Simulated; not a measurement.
# Which way do the moments of MnBi2Te4 point?

Wanted: the anisotropy energy of MnBi2Te4 on more than one mesh.

Method: PBEsol; plane-wave spin-polarised DFT, collinear, default PAW files, self-consistent single point.

This is a report of a sequence of runs, with most program output left out.

### Step 1. The starting structure

The structure is trigonal, space group R-3m (No. 166). Conventional cell: a = 4.334 Å, b = 4.334 Å, c = 40.910 Å, α = 90.00°, β = 90.00°, γ = 120.00°. Nearest to Mn lie 6 Te at 2.97 Å. Nearest to Bi lie 6 Te at 3.03 to 3.30 Å. Nearest to Te lie 3 Bi at 3.03 Å. Nearest to Te lie 3 Mn at 2.97 Å and 3 Bi at 3.30 Å. Farther neighbours and most contacts between anions are not listed.

### Step 2. Self-consistent state

The anisotropy is taken about the antiferromagnetic state from the start «antiferro q=(0,0,1/2) +−», the lowest with moments of 2 typed orders that finished; other orders were not tried. Wavevectors q are in fractions of the reciprocal vectors of the smallest cell of the crystal, not of the conventional one.

input.yaml

```yaml
crystal:
  lattice:
    - [2.16685, 1.2510314308, 13.6367666667]
    - [-2.16685, 1.2510314308, 13.6367666667]
    - [0.0, -5.0041257232, 27.2735333334]
  atoms:
    - { symbol: Mn, position: [0.0, 0.0, 0.0], spin: 4.5 }
    - { symbol: Mn, position: [0.0, 0.0, 0.5], spin: -4.5 }
    - { symbol: Bi, position: [0.4249, 0.4249, 0.21245] }
    - { symbol: Bi, position: [0.4249, 0.4249, 0.71245] }
    - { symbol: Bi, position: [0.5751, 0.5751, 0.28755] }
    - { symbol: Bi, position: [0.5751, 0.5751, 0.78755] }
    - { symbol: Te, position: [0.1333, 0.1333, 0.06665] }
    - { symbol: Te, position: [0.1333, 0.1333, 0.56665] }
    - { symbol: Te, position: [0.8667, 0.8667, 0.43335] }
    - { symbol: Te, position: [0.8667, 0.8667, 0.93335] }
    - { symbol: Te, position: [0.2944, 0.2944, 0.1472] }
    - { symbol: Te, position: [0.2944, 0.2944, 0.6472] }
    - { symbol: Te, position: [0.7056, 0.7056, 0.3528] }
    - { symbol: Te, position: [0.7056, 0.7056, 0.8528] }
magnetization:
  spin_polarized: true
kpoints:
  mp_grid: { grid: [8, 8, 4] }
hamiltonian:
  xc: pbesol
scf:
  occupations: { method: fermi_dirac, width: 0.1 }
checkpoint:
  write: ground.run
  compress: false
  write_wavefunctions: false
  write_every: 100000
```

Launch:

```
$ dft run input.yaml --threads 8 --pin off --max-ram 15360MiB --backend cpu --events-out ev --progress --plain --runs-dir out
```

It took 82 s on 8 threads of Arm Neoverse V2, shared host; peak memory 6.1 GiB.

Site moment by atom:

| atom | site moment (μB) |
| --- | --- |
| Mn1 | 4.31 |
| Mn2 | -4.31 |
| Bi3 | -0.03 |
| Bi4 | 0.03 |
| Bi5 | 0.03 |
| Bi6 | -0.03 |
| Te7 | -0.01 |
| Te8 | 0.01 |
| Te9 | 0.01 |
| Te10 | -0.01 |
| Te11 | 0.01 |
| Te12 | -0.01 |
| Te13 | -0.01 |
| Te14 | 0.01 |

### Step 3. Anisotropy on a 10×10×5 mesh

Without spin–orbit coupling the computed energy does not depend on the moments' direction. This run adds it in second variation and turns the moments along several directions.

input.yaml: that of step 2 with these lines changed.

```diff
@@ -6,4 +6,4 @@
   atoms:
-    - { symbol: Mn, position: [0.0, 0.0, 0.0], spin: 4.5 }
-    - { symbol: Mn, position: [0.0, 0.0, 0.5], spin: -4.5 }
+    - { symbol: Mn, position: [0.0, 0.0, 0.0], spin: 4.3 }
+    - { symbol: Mn, position: [0.0, 0.0, 0.5], spin: -4.3 }
     - { symbol: Bi, position: [0.4249, 0.4249, 0.21245] }
@@ -28,6 +28,9 @@
   occupations: { method: fermi_dirac, width: 0.1 }
+  lower_state_search: "off"
+output:
+  eigenstates:
+    nscf_kmesh: { grid: [10, 10, 5] }
+    top_band: c218
+    magnetocrystalline_anisotropy: {}
 checkpoint:
-  write: ground.run
-  compress: false
-  write_wavefunctions: false
-  write_every: 100000
+  read: ground.run
```

It took 12 min on 8 threads; peak memory 9.2 GiB.

Numbers from this step:

| Item | Value |
| --- | --- |
| free energy | -111919.3531 eV |
| gap by band count | 0.4669 eV |
| symmetry operations | 4 |
| final state | antiferromagnetic |
| kernel scale | 1.014 |
| Goldstone residual | 0.007962 |

Force theorem, second variation; meV a cell from the first direction. Anisotropy, by row:

| x | y | z | energy (meV) | energy tetrahedra (meV) | beyond first order (meV) | on atom Mn1 (meV) | on atom Mn2 (meV) | on atom Bi3 (meV) | on atom Bi4 (meV) | on atom Bi5 (meV) |
| --- | --- | --- | --- | --- | --- | --- | --- | --- | --- | --- |
| 0 | 0.09136 | 0.9958 | 0 | 0 | 0.01163 | 0 | 0 | 0 | 0 | 0 |
| 0 | -0.9958 | 0.09136 | 0.5156 | 1.127 | 0.01402 | 0.1519 | 0.1519 | -0.08864 | -0.08864 | -0.08864 |
| 1 | 0 | 0 | 0.1551 | -0.1829 | 0.009458 | 0.1431 | 0.1431 | -0.0608 | -0.0608 | -0.0608 |
| 0 | -0.6395 | 0.7688 | 0.2623 | 0.6846 | 0.01482 | 0.05953 | 0.05953 | -0.1034 | -0.1034 | -0.1034 |
| 0 | 0.7688 | 0.6395 | 0.2414 | 0.3904 | 0.01053 | 0.09206 | 0.09206 | 0.01202 | 0.01202 | 0.01202 |
| 0.8 | -0.4451 | 0.4023 | 0.2204 | 0.1752 | 0.01189 | 0.1216 | 0.1216 | -0.07924 | -0.07924 | -0.07924 |

Energies count from the first direction. A cell here is the cell of the run, with 14 atoms. «Beyond first order» is the run's estimate of what its approximation leaves out. The last columns give the parts found on single atoms (the first five of 14), which need not add up to the whole.

The directions spread over 0.516 meV a cell, the easiest of those tried, (0.00, 0.09, 1.00), lying 5° from the conventional c axis. The largest of the run's measures of uncertainty (scatter between sub-meshes where computed, gap between the sums, terms beyond first order) is 0.612 meV.

### Step 4. Anisotropy on a 6×6×3 mesh

Differences of this size are sensitive to the sampling, so the pass is repeated on another mesh.

input.yaml: that of step 3 with these lines changed.

```diff
@@ -31,3 +31,3 @@
   eigenstates:
-    nscf_kmesh: { grid: [10, 10, 5] }
+    nscf_kmesh: { grid: [6, 6, 3] }
     top_band: c218
```

Wall time 4.5 min (8 threads); peak memory 7.5 GiB; 35 min of CPU time.

This step gave:

| Item | Value |
| --- | --- |
| free energy | -111919.3531 eV |
| gap by band count | 0.4669 eV |
| symmetry operations | 4 |
| final state | antiferromagnetic |
| kernel scale | 1.014 |
| Goldstone residual | 0.007996 |

Force theorem, second variation; meV a cell from the first direction. Anisotropy, by row:

| x | y | z | energy (meV) | energy tetrahedra (meV) | beyond first order (meV) | on atom Mn1 (meV) | on atom Mn2 (meV) | on atom Bi3 (meV) | on atom Bi4 (meV) | on atom Bi5 (meV) |
| --- | --- | --- | --- | --- | --- | --- | --- | --- | --- | --- |
| 0 | 0.09136 | 0.9958 | 0 | 0 | 0.01197 | 0 | 0 | 0 | 0 | 0 |
| 0 | -0.9958 | 0.09136 | 1.143 | 2.275 | 0.01784 | 0.1499 | 0.1499 | -0.09889 | -0.09889 | -0.09889 |
| 1 | 0 | 0 | -0.2097 | -0.6112 | 0.01198 | 0.1268 | 0.1268 | -0.1379 | -0.1379 | -0.1379 |
| 0 | -0.6395 | 0.7688 | 0.8344 | 1.69 | 0.01604 | 0.06796 | 0.06796 | -0.1393 | -0.1393 | -0.1393 |
| 0 | 0.7688 | 0.6395 | 0.2969 | 0.5231 | 0.01304 | 0.08243 | 0.08243 | 0.03678 | 0.03678 | 0.03678 |
| 0.8 | -0.4451 | 0.4023 | 0.2139 | 0.3097 | 0.01414 | 0.1143 | 0.1143 | -0.1439 | -0.1439 | -0.1439 |

The directions spread over 1.35 meV a cell, the easiest of those tried, (1.00, 0.00, 0.00), lying 90° from the conventional c axis. The largest of the run's measures of uncertainty (scatter between sub-meshes where computed, gap between the sums, terms beyond first order) is 1.13 meV.

### Step 5. Convergence

| mesh | range of energies (meV a cell) | easiest, from c (°) | time |
| --- | --- | --- | --- |
| 6×6×3 | 1.35 | 90 | 4.5 min |
| 10×10×5 | 0.516 | 5 | 12 min |

### Step 6. Summary of results

```json
{
  "spread of the directions' energies": "0.516 meV a cell",
  "largest measure of uncertainty": "0.612 meV"
}
```

The easy direction is not determined: the directions spread over 0.516 meV a cell, while its error estimate, its scatter between sub-meshes or the gap between its two sums reaches 0.612 meV. The easiest direction changes between the last two meshes, so it is not settled. The run's own quadratic fit puts the easiest axis at (0.00, -0.11, -0.99), 6° from c, and the hardest at (0.00, -0.99, 0.11), 0.516 meV higher. The sum by tetrahedra picks another easy direction than the smeared sum on 10×10×5.

What this leaves open: The dipole–dipole energy is not included. The cell is a database entry; whether it is the phase that this substance takes at low temperature was not checked, so the results belong to this structure alone.

[Logs and program files are shortened in this print: banners, set-up blocks, solver, clock and traceback lines can be left out without a mark of their own.]

[Logs are printed without paths, hosts, clocks, repeated set-up lines and the standing remarks that a program may print on its own settings, such as how far it seeks lower states.]

[Hosts, paths, dates, database ids (printed as entryN), source tags and the programs' standing remarks are cut or masked in the printed files.]

[Where a cell is said to come from a database of computed structures, the database is the Materials Project.]
